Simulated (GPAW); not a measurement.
**A GW run on K2S (Fm-3m) in GPAW, with inputs changed**

What do changed inputs do to GW on K2S (Fm-3m)?

Method: PBE and many-body steps on it, plane waves, in GPAW 26.7.0.

### Step 1. Starting point

Symmetry: Fm-3m, No. 225, cubic system. The conventional cell has a = 7.391 Å, b = 7.391 Å, c = 7.391 Å, α = 90.00°, β = 90.00°, γ = 90.00°. Nearest to K lie 4 S at 3.20 Å. S has 8 K at 3.20 Å nearest. Farther neighbours and most contacts between anions are not listed.

Structure file:

```xyz
3
Lattice="0.0000 3.6955 3.6955 3.6955 0.0000 3.6955 3.6955 3.6955 0.0000" Properties=species:S:1:pos:R:3 pbc="T T T"
K     1.8477    1.8477    1.8477
K     5.5432    5.5432    5.5432
S     0.0000    0.0000    0.0000
```

The cell and positions come from the Crystallography Open Database and are kept as given unless a step says otherwise.

### Step 2. Base

This step: GPAW 26.7.0; G0W0 on PBE, plane waves, PAW.

G0W0 replaces the xc potential by the self-energy, built once from these orbitals. Only a window of levels is corrected, while the sums run over the empty bands that the input names.

The input, run.py:

```python
import json
import numpy as np
from gpaw.mpi import world
from gpaw.response.g0w0 import G0W0

gw = G0W0('full.gpw',
    filename='gw',
    kpts=[0, 5],
    bands=(10, 14),
    ecut=39,
    nbands=55,
    integrate_gamma='WS',
    ppa=True)
gw.calculate()
res = {mode: {k: v for k, v in r.items() if k != 'sigma_eskwn'}
       for mode, r in gw.all_results.items()}

if world.rank == 0:
    with open('result.json', 'w') as f:
        json.dump(res, f, default=lambda x: x.tolist())
```

Command:

```console
> mpirun -n 4 gpaw python run.py
```

Numbers of over 12 decimals in the logs are rounded to 6 here.

Log:

```text
Using integrator: PointIntegrator
FrequencyGridDescriptor(from 0.000+0.000j to 0.000+27.211j eV, 2 points)
Nonperiodic BCs:  [False False False]
Using integrator: PointIntegrator
FrequencyGridDescriptor(from 0.000+0.000j to 0.000+27.211j eV, 2 points)
Nonperiodic BCs:  [False False False]
  ___  _ _ _
 |   || | | |
 | | || | | |
 |__ ||_____|
 |___|

BZ k-points: Symmetries present (total): 48

  [... matrices ...]
64 k-points: 4 x 4 x 4 Monkhorst-Pack grid + [1/8,1/8,1/8]
8 k-points in the irreducible part of the Brillouin zone
       k-points in crystal coordinates                weights
   0:     0.00000000    0.00000000    0.00000000          1/64
   1:     0.25000000    0.25000000    0.00000000          6/64
   2:     0.25000000    0.25000000    0.25000000          8/64
   3:     0.50000000    0.25000000   -0.25000000          6/64
   4:     0.50000000    0.25000000    0.25000000         12/64
   5:     0.50000000    0.50000000    0.00000000          3/64
   6:     0.50000000    0.50000000    0.25000000         24/64
   7:     0.50000000    0.50000000    0.50000000          4/64

Distributing spins, k-points and bands (1 x 2 x 4) over 4 processes
Number of blocks: 1

Quasi particle states:
k-points (IBZ indices): [0, 5]
Band range: (10, 14)
  [... matrices ...]
Computational parameters:
Plane wave cut-off: 39 eV
Number of bands: 55
Coulomb cutoff: None
Broadening: 0.1 eV

fxc modes: GW
Kernel: RPA
Using Godby-Needs plasmon-pole approximation:
  Fitting energy: i*E0, E0 = 1.000 Hartree
Summing all q:

Calculating screened Coulomb potential
No Coulomb truncation
FrequencyGridDescriptor(from 0.000+0.000j to 0.000+27.211j eV, 2 points)
Removing empty qpoint cache files...

Calculating chi0 body with:
    Ground state adapter containing:
    Number of spins: 1
    Number of kpoints: 64
    Number of irreducible kpoints: 8
    Number of completely occupied states: 12
    Number of partially occupied states: 12
    Occupied states memory: 3.604065 M / cpu

    Linear response parametrization:
    q_c: [0.0, 0.0, 0.0]
    Number of frequency points: 2
    Planewave cutoff: 39.0
    Number of bands: 55
    Number of planewaves: 59
    Broadening (eta): 1e-06
    comm.size: 4
    kncomm.size: 4
    blockcomm.size: 1

    Memory estimate of potentially large arrays:
        chi0_wGG: 0.106232 M / cpu
Integrating chi0 body.

Symmetries of q_c:
    Direct symmetries (Uq -> q): 48
    Indirect symmetries (TUq -> q): 0
In total 48 allowed symmetries.

  [... matrices ...]
8 groups of equivalent kpoints. 87.5% reduction.

Integral kind: response function
Integrating chi0 head and wings.

Symmetries of q_c:
    Direct symmetries (Uq -> q): 48
    Indirect symmetries (TUq -> q): 0
In total 48 allowed symmetries.

  [... matrices ...]
8 groups of equivalent kpoints. 87.5% reduction.

Integral kind: response function wings

Calculating chi0 body with:
    Ground state adapter containing:
    Number of spins: 1
    Number of kpoints: 64
    Number of irreducible kpoints: 8
    Number of completely occupied states: 12
    Number of partially occupied states: 12
    Occupied states memory: 3.604065 M / cpu

    Linear response parametrization:
[... the further q-points ...]

Results:
f:      Occupation numbers
eps:     KS-eigenvalues [eV]
vxc:     KS vxc [eV]
exx:     Exact exchange [eV]
sigma:   Self-energies [eV]
dsigma:  Self-energy derivatives
Z:       Renormalization factors
qp:      QP-energies [eV]

k-point 0 (0): (0.000, 0.000, 0.000)                GW
band       f     eps     vxc     exx   sigma  dsigma       Z      qp
                                                                   GW
  10   1.000   1.224 -13.133 -16.427   2.214  -0.247   0.802   0.358
  11   1.000   1.224 -13.133 -16.427   2.214  -0.247   0.802   0.358
  12   0.000   3.819  -7.104  -3.975  -2.669  -0.168   0.856   4.213
  13   0.000   6.885  -9.325  -4.380  -2.948  -0.180   0.848   8.578

k-point 1 (5): (0.500, 0.500, 0.000)                GW
band       f     eps     vxc     exx   sigma  dsigma       Z      qp
                                                                   GW
  10   1.000   1.421 -13.719 -17.070   2.272  -0.247   0.802   0.556
  11   1.000   1.421 -13.719 -17.070   2.272  -0.247   0.802   0.556
  12   0.000   4.935  -6.284  -2.938  -2.683  -0.166   0.857   5.503
  13   0.000   6.725  -8.967  -4.421  -2.960  -0.178   0.849   8.071
```

It took 17 s on 4 MPI ranks of Arm Neoverse V2, shared host; peak memory 1.4 GiB.

This step gave:

- G0W0 gap on the points computed: 3.657 eV
- least direct G0W0 gap on the computed points: 3.855 eV
- Z at the valence top: 0.8021
- Z at the conduction bottom: 0.8562
- starting gap on the mesh: 2.399 eV
- k of the valence top: 0.5, 0.5, 0
- k of the conduction bottom: 0, 0, 0

The gap on the mesh goes from 2.40 eV to 3.66 eV, a correction of +1.26 eV.

### Step 3. Treatment of q = 0

run.py: that of step 2 with these lines changed.

```diff
@@ -9,5 +9,5 @@
     bands=(10, 14),
-    ecut=39,
-    nbands=55,
-    integrate_gamma='WS',
+    ecut=52,
+    nbands=85,
+    integrate_gamma='sphere',
     ppa=True)
```

Command:

```console
> mpirun -n 4 gpaw python run.py
```

Log:

```text
Using integrator: PointIntegrator
FrequencyGridDescriptor(from 0.000+0.000j to 0.000+27.211j eV, 2 points)
Nonperiodic BCs:  [False False False]
Using integrator: PointIntegrator
FrequencyGridDescriptor(from 0.000+0.000j to 0.000+27.211j eV, 2 points)
Nonperiodic BCs:  [False False False]
  ___  _ _ _
 |   || | | |
 | | || | | |
 |__ ||_____|
 |___|

BZ k-points: Symmetries present (total): 48

  [... matrices ...]
64 k-points: 4 x 4 x 4 Monkhorst-Pack grid + [1/8,1/8,1/8]
8 k-points in the irreducible part of the Brillouin zone
       k-points in crystal coordinates                weights
   0:     0.00000000    0.00000000    0.00000000          1/64
   1:     0.25000000    0.25000000    0.00000000          6/64
   2:     0.25000000    0.25000000    0.25000000          8/64
[...]
6:     0.50000000    0.50000000    0.25000000         24/64
   7:     0.50000000    0.50000000    0.50000000          4/64

Distributing spins, k-points and bands (1 x 2 x 4) over 4 processes
Number of blocks: 1

Quasi particle states:
k-points (IBZ indices): [0, 5]
Band range: (10, 14)
  [... matrices ...]
Computational parameters:
Plane wave cut-off: 52 eV
Number of bands: 85
Coulomb cutoff: None
Broadening: 0.1 eV

fxc modes: GW
Kernel: RPA
Using Godby-Needs plasmon-pole approximation:
  Fitting energy: i*E0, E0 = 1.000 Hartree
Summing all q:

Calculating screened Coulomb potential
No Coulomb truncation
FrequencyGridDescriptor(from 0.000+0.000j to 0.000+27.211j eV, 2 points)
Removing empty qpoint cache files...

Calculating chi0 body with:
    Ground state adapter containing:
    Number of spins: 1
    Number of kpoints: 64
    Number of irreducible kpoints: 8
    Number of completely occupied states: 12
    Number of partially occupied states: 12
[...]
Number of frequency points: 2
    Planewave cutoff: 52.0
    Number of bands: 85
    Number of planewaves: 65
    Broadening (eta): 1e-06
    comm.size: 4
    kncomm.size: 4
    blockcomm.size: 1

    Memory estimate of potentially large arrays:
        chi0_wGG: 0.128937 M / cpu
Integrating chi0 body.

Symmetries of q_c:
    Direct symmetries (Uq -> q): 48
    Indirect symmetries (TUq -> q): 0
In total 48 allowed symmetries.

  [... matrices ...]
8 groups of equivalent kpoints. 87.5% reduction.

Integral kind: response function
Integrating chi0 head and wings.

Symmetries of q_c:
    Direct symmetries (Uq -> q): 48
    Indirect symmetries (TUq -> q): 0
In total 48 allowed symmetries.

  [... matrices ...]
8 groups of equivalent kpoints. 87.5% reduction.

Integral kind: response function wings

Calculating chi0 body with:
    Ground state adapter containing:
    Number of spins: 1
    Number of kpoints: 64
    Number of irreducible kpoints: 8
    Number of completely occupied states: 12
    Number of partially occupied states: 12
    Occupied states memory: 3.604065 M / cpu

    Linear response parametrization:
[... the further q-points ...]

Results:
f:      Occupation numbers
eps:     KS-eigenvalues [eV]
vxc:     KS vxc [eV]
exx:     Exact exchange [eV]
sigma:   Self-energies [eV]
dsigma:  Self-energy derivatives
Z:       Renormalization factors
qp:      QP-energies [eV]

k-point 0 (0): (0.000, 0.000, 0.000)                GW
band       f     eps     vxc     exx   sigma  dsigma       Z      qp
                                                                   GW
  10   1.000   1.224 -13.133 -16.427   1.932  -0.247   0.802   0.131
  11   1.000   1.224 -13.133 -16.427   1.932  -0.247   0.802   0.131
  12   0.000   3.819  -7.104  -3.975  -2.686  -0.165   0.858   4.199
[...]
k-point 1 (5): (0.500, 0.500, 0.000)                GW
band       f     eps     vxc     exx   sigma  dsigma       Z      qp
                                                                   GW
[...]
12   0.000   4.935  -6.284  -2.938  -2.697  -0.162   0.860   5.493
  13   0.000   6.725  -8.967  -4.421  -3.056  -0.176   0.850   7.992
```

Elapsed: 26 s, on 4 MPI ranks; peak memory 1.2 GiB; 1.7 min of CPU time.

Numbers from this step:

```
G0W0 gap on the points computed              : 3.874 eV
least direct G0W0 gap on the computed points : 4.068 eV
Z at the valence top                         : 0.8019
Z at the conduction bottom                   : 0.8583
starting gap on the mesh                     : 2.399 eV
k of the valence top                         : 0.5, 0.5, 0
k of the conduction bottom                   : 0, 0, 0
```

Against G0W0 in GPAW (4×4×4 mesh, 55 bands, screening to 39 eV, Godby-Needs plasmon pole), the gap moves by +0.216 eV.

### Step 4. Point outside the list

run.py: that of step 3 with these lines changed.

```diff
@@ -7,3 +7,3 @@
     filename='gw',
-    kpts=[0, 5],
+    kpts=[13],
     bands=(10, 14),
@@ -11,3 +11,3 @@
     nbands=85,
-    integrate_gamma='sphere',
+    integrate_gamma='WS',
     ppa=True)
```

Command:

```console
> mpirun -n 4 gpaw python run.py
```

Log:

```text
Using integrator: PointIntegrator
FrequencyGridDescriptor(from 0.000+0.000j to 0.000+27.211j eV, 2 points)
Nonperiodic BCs:  [False False False]
Using integrator: PointIntegrator
FrequencyGridDescriptor(from 0.000+0.000j to 0.000+27.211j eV, 2 points)
Nonperiodic BCs:  [False False False]
  ___  _ _ _
 |   || | | |
 | | || | | |
 |__ ||_____|
 |___|

--- the script ended with ---
IndexError: index 13 is out of bounds for axis 0 with size 8
```

The job ended after 12 s (4 MPI ranks; peak memory 0.59 GiB).

The run stopped with an error after 12 s.

The program's words: IndexError: index 13 is out of bounds for axis 0 with size 8

The fault put into this input: point outside the list.

### Step 5. The runs together

Times are wall times on 4 MPI ranks of Arm Neoverse V2, shared host, good to a factor of about two.

```
               run   mesh  bands  screening cutoff (eV)  DFT gap (eV)  gap on the mesh (eV)  direct (eV)  time
              base  4×4×4     55                     39         2.399                 3.657        3.855  17 s
treatment of q = 0  4×4×4     85                     52         2.399                 3.874        4.068  26 s
```

### Step 6. Outcome

```json
{
 "base": "3.657 eV",
 "treatment of q = 0": "3.874 eV",
 "known limits": "not at the basis limit"
}
```

**Reading.** Treatment of q = 0: +0.216 eV against base (keys changed: ecut_chi, nbands and integrate_gamma; the shift is their joint effect). Bands and cutoff are finite, so the gap is not at the basis limit. The miss can reach some tenths of an eV and take either sign; the mesh is an error of its own. These stock PAW sets were not made for GW. In the G0W0 runs levels were corrected at 2 k points alone, so a gap called «on the mesh» is the least over those, and an edge elsewhere would be missed.

[Paths, hosts, dates, memory and timing lines, banners, echoed tables and standing remarks are left out of the program output.]

[Logs are printed without paths, hosts, clocks, repeated set-up lines and the standing remarks that a program may print on its own settings, such as how far it seeks lower states.]

[Runs of the session that timed out or met a known fault of the program may be left out.]

[Hosts, paths, dates, database ids (printed as entryN), source tags and the programs' standing remarks are cut or masked in the printed files.]
